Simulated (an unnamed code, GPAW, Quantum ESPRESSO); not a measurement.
# Bilayer TlF: surface electronic structure, part 6 of 7

How far below the vacuum do the levels of bilayer TlF lie, and where along the normal do they sit? Spin–orbit coupling is left out of the bands unless a step names it.

unnamed code, Quantum ESPRESSO 7.5 and GPAW 26.7.0; DFT, LDA, plane-wave PAW, default files, scalar-relativistic (the session's first sound run).

So far. Step 3 (Relaxation): Moves this large partly reflect the lattice, which isn't this functional's own: the parent crystal stands at -1.9 GPa. Step 4 (Layer-resolved bands, DOS and potential): The largest force component on a free atom is 0.040 eV/Å, a little over the usual target of 0.03 eV/Å.

### 9. GPAW, plane waves

This step: DFT, LDA, PAW datasets of GPAW, plane waves, scalar-relativistic (GPAW 26.7.0).

GPAW, with its own PAW datasets and plane waves, is a further check on the main run's cell.

File run.py:

```python
import json
import numpy as np
from ase import Atoms
from ase.parallel import paropen
from gpaw import GPAW, PW, FermiDirac, Mixer, MixerDif, setup_paths

atoms = Atoms(['Tl', 'F', 'Tl', 'F'],
              cell=[[3.775825, -0.0, 0.0], [-0.222642, 3.769255, 0.0], [0.0, 0.0, 18.04]],
              scaled_positions=[[-0.0, 0.0, 0.581789], [0.5, 0.5, 0.549378], [0.5, 0.5, 0.418211], [-0.0, -0.0, 0.450622]],
              pbc=(True, True, True))
params = dict(mode=PW(500),
              xc='LDA',
              kpts={'size': (8, 8, 1), 'gamma': True},
              occupations=FermiDirac(0.02),
              nbands=-8,
              maxiter=200,
              txt='gs.txt',
              mixer=Mixer(0.05, 8, 80))
atoms.calc = calc = GPAW(**params)
atoms.get_potential_energy()
ef = calc.get_fermi_level()
nk, ns = len(calc.get_ibz_k_points()), calc.get_number_of_spins()
out = dict(free=atoms.get_potential_energy(force_consistent=True), ef=ef, nel=calc.get_number_of_electrons(), cell=atoms.cell[:], frac=atoms.get_scaled_positions(wrap=False),
           eig=[[calc.get_eigenvalues(k, s) for k in range(nk)] for s in range(ns)], forces=atoms.get_forces(apply_constraint=False))
out['v'] = calc.get_electrostatic_potential().mean(axis=(0, 1))
out['site_potential'] = calc.get_atomic_electrostatic_potentials()
dos = calc.dos(shift_fermi_level=False)
e = ef + np.arange(-30, 12, 0.05)
out['e'], out['dos'] = e - ef, dos.raw_dos(e, width=0.12)
kpts = [[0.5, 0.0, 0.0], [0.458333, 0.0, 0.0], [0.416667, 0.0, 0.0], [0.375, 0.0, 0.0], ..., [0.027778, 0.027778, 0.0]]  # list cut here
bands = calc.fixed_density(kpts=kpts, symmetry='off', txt='bands.txt', convergence={'bands': -2})
out['band_e'] = [[bands.get_eigenvalues(k, s) for k in range(len(kpts))] for s in range(ns)]
bands.write('bands.gpw', mode='all')
with paropen('out.json', 'w') as f:
    json.dump(out, f, default=lambda a: a.tolist())
```

On the command line:

```sh
$ OMP_NUM_THREADS=1 mpirun -n 4 gpaw python run.py > run.log
```

The program printed:

```text
__  _  _
 | _ |_)|_||  |
 |__||  | ||/\| - 26.7.0

units:  Angstrom and eV
cores:  4
OpenMP: True

Versions:

Paths:

Git-hashes:

OMP_NUM_THREADS: 1

Environment variables:
  GPAW_CPUPY:          False
  GPAW_DEBUG:          False
  GPAW_MPI_BACKEND:    cgpaw
  GPAW_MPI_OPTIONS:    None
  GPAW_NO_C_EXTENSION: False
  GPAW_NO_GPU_MPI:     False
  GPAW_TRACE:          False
  GPAW_USE_GPUS:       False

Input parameters:
  mode=PW(ecut=500.0),
  kpts=MonkhorstPack(size=(8, 8, 1), gamma=True),
  maxiter=200,
  mixer=Pulay(name='pulay', nmaxold=8, beta=0.05, weight=80, sigma=0.015, g_ss=None),
  nbands=-8,
  occupations=Occupations(name='fermi-dirac', width=0.02, fixmagmom=False),
  xc=XC(name='LDA')

Diagonalizing LCAO Hamiltonian
Converting LCAO to pw mode

       Tl    F

       F     Tl

Atoms  # Å, Bohr magnetons
|   | symbol |        x |        y |         z |    initial magnetic moments |
|---|--------|----------|----------|-----------|-----------------------------|
| 0 |     Tl | 0.000000 | 0.000000 | 10.495474 | ( 0.0000,  0.0000,  0.0000) |
| 1 |      F | 1.776592 | 1.884627 |  9.910779 | ( 0.0000,  0.0000,  0.0000) |
| 2 |     Tl | 1.776592 | 1.884627 |  7.544526 | ( 0.0000,  0.0000,  0.0000) |
| 3 |      F | 0.000000 | 0.000000 |  8.129221 | ( 0.0000,  0.0000,  0.0000) |

Unit cell  # Å
| periodic |         x |         y |         z |   lengths |    angles |
|----------|-----------|-----------|-----------|-----------|-----------|
|      yes |  3.775825 | -0.000000 |  0.000000 |  3.775825 | 90.000000 |
|      yes | -0.222642 |  3.769255 |  0.000000 |  3.775825 | 90.000000 |
|      yes |  0.000000 |  0.000000 | 18.040000 | 18.040000 | 93.380414 |

Number of symmetries: 2
Symmetry operations  # r_c * U_cc + t_c -> r_c
|   | kind |            matrix            |
|---|------|------------------------------|
| 0 |  E   |  1, 0, 0,  0, 1, 0,  0, 0, 1 |
| 1 |  C2  | -1, 0, 0,  0,-1, 0,  0, 0, 1 |

BZ-sampling:
  Number of BZ points: 64
  Number of IBZ points: 34

  Monkhorst-Pack size: [8, 8, 1]
  Monkhorst-Pack shift: [0.0625, 0.0625, 0.0]

K-points  # in reciprocal-cell coordinates
|     |                                coordinates |     weight |
|-----|--------------------------------------------|------------|
|   0 | (  0.00000000,   0.00000000,   0.00000000) | 0.01562500 |
|   1 | (  0.00000000,   0.12500000,   0.00000000) | 0.03125000 |
|   2 | (  0.00000000,   0.25000000,   0.00000000) | 0.03125000 |
|   3 | (  0.00000000,   0.37500000,   0.00000000) | 0.03125000 |
|   4 | (  0.00000000,   0.50000000,   0.00000000) | 0.01562500 |
|   5 | (  0.12500000,  -0.37500000,   0.00000000) | 0.03125000 |
|   6 | (  0.12500000,  -0.25000000,   0.00000000) | 0.03125000 |
|   7 | (  0.12500000,  -0.12500000,   0.00000000) | 0.03125000 |
|   8 | (  0.12500000,   0.00000000,   0.00000000) | 0.03125000 |
|   9 | (  0.12500000,   0.12500000,   0.00000000) | 0.03125000 |
| ... |                                            |            |
|  33 | (  0.50000000,   0.50000000,   0.00000000) | 0.01562500 |

Plane wave coefficients: 6556
Cutoff: 500.0 eV

Spin-components: 1 (collinear spins)
Bands:           28
Projectors:      22
Spin-degeneracy: 2
Datatype:        complex128

  Storage: CPU
  Wave functions: 98_992_768 bytes (24_748_192 per core)
  Projectors: 84_850_944 bytes (21_212_736 per core)

Parallelization:
  kpt:    4
  domain: 1
  band:   1

Density:
  Valence electrons: 40.0
  Components: 1
  Grid points: [20 20 96]
  Charge: 0.0  # |e|

Potential:
  Grid points: [20 20 96]

species:
  Tl:
    name:    Thallium
    Z:       81.0
    valence: 13
    core:    68
    charge:  0.0  # [|e|]
    file:    Tl.LDA.gz
    compensation charges:
      type: gauss
      rc: 0.38  # [Å]
      lmax: 2
    cutoffs:
      filter: 2.11  # [Å]
      core: 2.55  # [Å]
    projectors
    | kind |    occ | energy [eV] | rcut [Å] |
    |------|--------|-------------|----------|
    |   6s |  2.000 |      -9.777 |    1.212 |
    |   6p |  1.000 |      -2.584 |    1.270 |
    |   5d | 10.000 |     -15.654 |    1.191 |
    |    s |        |      17.435 |    1.212 |
    |    p |        |      24.627 |    1.270 |
    |    d |        |      11.557 |    1.191 |

    Using partial waves for Tl as LCAO basis

  F:
    name:    Fluorine
    Z:       9.0
    valence: 7
    core:    2
    charge:  0.0  # [|e|]
    file:    F.LDA.gz
    compensation charges:
      type: gauss
      rc: 0.20  # [Å]
      lmax: 2
    cutoffs:
      filter: 1.14  # [Å]
      core: 0.74  # [Å]
    projectors
    | kind |    occ | energy [eV] | rcut [Å] |
    |------|--------|-------------|----------|
    |   2s |  2.000 |     -29.647 |    0.635 |
    |   2p |  5.000 |     -11.293 |    0.635 |
    |    s |        |      -2.435 |    0.635 |
    |    p |        |      15.918 |    0.635 |
    |    d |        |       0.000 |    0.635 |

    Using partial waves for F as LCAO basis

Reference energy: -1104893.592620  # eV

eigensolver:
  PPCG
  Converge bands: occupied
  niter=2

density mixing:
  Pulay-Mixer
  Linear mixing parameters: 0.05
  Old densities: 8
  Fourier metric: weight=80, sigma=0.015

occupation numbers:
  Fermi-Dirac:
    width: 0.0200  # eV

poisson solver:
  ecut: 4000.0  # eV

xc functional:
  name: None

convergence criteria:
- Maximum [total energy] change in last 3 cyles: 0.0005 eV / valence electron
- Maximum integral of absolute [dens]ity change: 0.0001 electrons / valence electron
- Maximum integral of absolute [eigenst]ate change: 4e-08 eV^2 / valence electron
maximum number of iterations: 200

SCF iterations
|iter     |      energy | eigst |  dens |
|---------|-------------|-------|-------|
|iter:   1|  -18.826413 | -0.65 |       |
|iter:   2|  -18.341905 | -1.88 | -1.22 |
|iter:   3|  -17.194523 | -0.92 | -1.27 |
|iter:   4|  -17.211721 | -1.99 | -1.49 |
|iter:   5|  -17.102106 | -2.32 | -1.62 |
|iter:   6|  -17.115750 | -2.69 | -1.95 |
|iter:   7|  -17.082881 | -2.34 | -1.96 |
|iter:   8|  -17.080901 | -3.73 | -2.64 |
|iter:   9|  -17.080866c| -4.75 | -2.87 |
|iter:  10|  -17.080881c| -5.23 | -3.79 |
|iter:  11|  -17.080855c| -5.69 | -3.49 |
|iter:  12|  -17.080854c| -6.81 | -4.20c|
|iter:  13|  -17.080854c| -7.60c| -4.53c|

Converged in 13 steps
Energy contributions relative to reference atoms: (reference = -1104893.592620)

Energy contributions:
  Kinetic:          24.784317
  Coulomb:         -25.509534
  Zero:              0.474294
  External:          0.000000
  Xc:              -16.829930
  Entropy:          -0.000000
  Spinorbit:         0.000000
  ----------------------------
  Free energy:     -17.080854
  Extrapolated:    -17.080854

dipole moment: (-25.360204, -26.902379, 0.000019)  # |e|*Ang

Fermi level: -2.464
Eigenvalues  # (at kpt = [0.000, 0.000, 0.000])
| band index |      eig [eV] | occ [0-2] |
|------------|---------------|-----------|
|          0 |       -23.981 |     2.000 |
|        ... |               |           |
|         12 |        -7.888 |     2.000 |
|         13 |        -7.149 |     2.000 |
|         14 |        -6.125 |     2.000 |
|         15 |        -5.922 |     2.000 |
|         16 |        -5.891 |     2.000 |
|         17 |        -5.571 |     2.000 |
|         18 |        -5.462 |     2.000 |
|         19 |        -3.936 |     2.000 |
|         20 |         0.796 |     0.000 |
|         21 |         1.364 |     0.000 |
|         22 |         2.792 |     0.000 |
|         23 |         3.691 |     0.000 |
|         24 |         4.335 |     0.000 |
|         25 |         5.551 |     0.000 |
|         26 |         5.705 |     0.000 |
|         27 |         5.945 |     0.000 |

Gap: 3.368 eV
Transition (v -> c):
  (s=0, k=4, n=19, [0.00, 0.50, 0.00]) -> (s=0, k=4, n=20, [0.00, 0.50, 0.00])
No difference between direct/indirect transitions

Forces  # eV/Ang
|       x |       y |        z |
|---------|---------|----------|
| 0.00000 | 0.00000 |  0.00689 |  # Tl   0
| 0.00000 | 0.00000 | -0.01024 |  # F    1
| 0.00000 | 0.00000 | -0.00689 |  # Tl   2
| 0.00000 | 0.00000 |  0.01024 |  # F    3

```

This step gave:

- free energy: -17.08 eV
- Fermi energy: -2.464 eV
- gap on the k-mesh: 3.368 eV
- ionisation potential, upper face: 6.116 eV
- upper vacuum level less the lowest empty level (Kohn–Sham affinity): 2.748 eV
- ionisation potential, lower face: 6.116 eV

A(k,E), total over k along the path and E. Zero: valence-band maximum.

Ten even steps from '_' (0.0 eV⁻¹) to '@' (5.8 eV⁻¹), each cell a mean:
```
____....______________..::----..::==**++##%%##====::..______
______==--::::::::::--------::--==++++++--::--::..--::::::::
____==..::::::::::--::______________________________..::::::
--==..______________________________________________________
::__________________________________________________________
____________________________________________________________
____________________________________________________________
____________________________________________________________
____________________________________________________________
::..__________________________________________..____________
::----::::::::..::::::::::::::----::----==++====----::::::..
____..::________________::::::::::----::________..::..______
________::..______..::::____________________________::..____
@@@@@@++--==++==++==++====------::______::::--++++++====++++
__..::**##%%%%%%%%##++====++==++++++++++==++==----++**%%##%%
__________________....::::::--::--**@@%%==--::::..__________
__________..::::::::..______::==++--::::++--____________::::
__..::--==--......::--++++++--____________::==========--::..
++==--::....______________________________________........__
____________________________________________________________
____________________________________________________________
____________________________________________________________
```
Columns: k along the path (Å⁻¹) from 0 to 3.19 (not evenly spaced); rows upwards: E (eV) from -6.82 to 5.60.

Peaks of A(k,E) at the labelled points: for each region the eleven nearest the zero at most, each over 6 % of that point's highest, and the highest may be left out; weight and spread sum the levels within three half widths or 0.3 eV, so near peaks share levels. Peaks of the spectral function, the first 40 of 96 rows:

| point | weight on | E (eV) | A (1/eV) | weight near the peak | rms spread of levels (eV) |
| --- | --- | --- | --- | --- | --- |
| S | total | -4.72 | 12.68 | 2 | 0 |
| S | total | -2.2 | 13.79 | 4 | 0.084 |
| S | total | -2.04 | 13.66 | 4 | 0.084 |
| S | total | 0 | 12.72 | 2 | 0 |
| S | total | 3.36 | 12.59 | 2 | 0 |
| S | top | -4.72 | 5.664 | 0.893 | 0 |
| S | top | -2.2 | 6.046 | 1.81 | 0.084 |
| S | top | -2.04 | 6.368 | 1.81 | 0.084 |
| S | top | 0 | 6.213 | 0.977 | 0 |
| S | top | 3.36 | 5.852 | 0.93 | 0 |
| S | middle | -4.72 | 3.899 | 0.615 | 0 |
| S | middle | -2.2 | 4.663 | 1.473 | 0.084 |
| S | middle | -2.04 | 5.428 | 1.473 | 0.084 |
| S | middle | 0 | 2.317 | 0.364 | 0 |
| S | middle | 3.36 | 2.313 | 0.367 | 0 |
| Γ | total | -4.54 | 6.362 | 1 | 0 |
| Γ | total | -3.8 | 6.382 | 1 | 0 |
| Γ | total | -2.78 | 7.124 | 3 | 0.104 |
| Γ | total | -2.56 | 12.17 | 3 | 0.104 |
| Γ | total | -2.22 | 7.791 | 2 | 0.055 |
| Γ | total | -2.12 | 7.701 | 2 | 0.055 |
| Γ | total | -0.6 | 6.258 | 1 | 0 |
| Γ | total | 4.14 | 6.421 | 1 | 0 |
| Γ | total | 4.7 | 6.29 | 1 | 0 |
| Γ | top | -4.54 | 2.866 | 0.451 | 0 |
| Γ | top | -3.8 | 2.807 | 0.44 | 0 |
| Γ | top | -2.78 | 3.294 | 1.374 | 0.104 |
| Γ | top | -2.56 | 5.555 | 1.374 | 0.104 |
| Γ | top | -2.22 | 3.728 | 0.957 | 0.055 |
| Γ | top | -2.12 | 3.675 | 0.957 | 0.055 |
| Γ | top | -0.6 | 2.905 | 0.464 | 0 |
| Γ | top | 4.14 | 2.862 | 0.446 | 0 |
| Γ | top | 4.7 | 2.896 | 0.461 | 0 |
| Γ | middle | -4.54 | 1.45 | 0.227 | 0 |
| Γ | middle | -3.8 | 1.728 | 0.27 | 0 |
| Γ | middle | -2.78 | 2.752 | 1.021 | 0.109 |
| Γ | middle | -2.56 | 3.875 | 1.021 | 0.109 |
| Γ | middle | -2.22 | 2.954 | 0.769 | 0.055 |
| Γ | middle | -2.12 | 2.971 | 0.769 | 0.055 |
| Γ | middle | -0.6 | 1.18 | 0.188 | 0 |

From the valence-band maximum. Planar mean, electrostatic potential against z:

z (Å), planar mean, electrostatic potential (eV) and a bar from the least value:
```
        0        6.1 ##############################
        1        6.1 ##############################
        2        6.1 ##############################
        3        6.1 ##############################
        4        6.1 ##############################
        5        6.1 ##############################
        6        5.6 #############################
        7       -2.1 ##############
        8       -9.7 
        9        5.2 ############################
       10       -9.3 #
       11       -2.9 #############
       12        5.6 #############################
       13        6.1 ##############################
       14        6.1 ##############################
       15        6.1 ##############################
       16        6.1 ##############################
       17        6.1 ##############################
```

The DOS has structure finer than the step of the table below, so its rows give means over 1 eV, whole bins alone (the curve runs from -21.9 to 7.08 eV). Peaks (eV: height): -20.5: 14.4, -8.6: 55.2, -4.6: 6.89, -2.1: 9.81.

The DOS by E, zero at the valence-band maximum; means over each step:

E (eV), DOS (states/eV/cell) and a bar:
```
      -21        1.8 ###
      -20        2.2 ####
      -19        0.0 
      -18        0.0 
      -17        0.0 
      -16        0.0 
      -15        0.0 
      -14        0.0 
      -13        0.0 
      -12        0.0 
      -11        0.0 
      -10        0.0 
       -9       16.2 ##############################
       -8        3.8 #######
       -7        0.0 
       -6        0.0 
       -5        1.6 ###
       -4        2.4 ####
       -3        2.6 #####
       -2        5.7 ###########
       -1        1.2 ##
        0        2.6 #####
        1        0.0 
        2        0.0 
        3        0.1 
        4        1.7 ###
        5        2.3 ####
        6        3.6 #######
```

Levels are drawn here with a half width of 0.05 eV, so heights of A(k,E) don't compare between steps with other widths.

(Part 6 of 7 ends here.)

[Logs are printed without paths, hosts, clocks, repeated set-up lines and the standing remarks that a program may print on its own settings, such as how far it seeks lower states.]

[Hosts, paths, dates, database ids (printed as entryN), source tags and the programs' standing remarks are cut or masked in the printed files.]

[Maps of the electrostatic potential energy from the unnamed code leave out the sawtooth potential of an applied field or a dipole correction, so their vacuum need not be flat; work functions include it.]
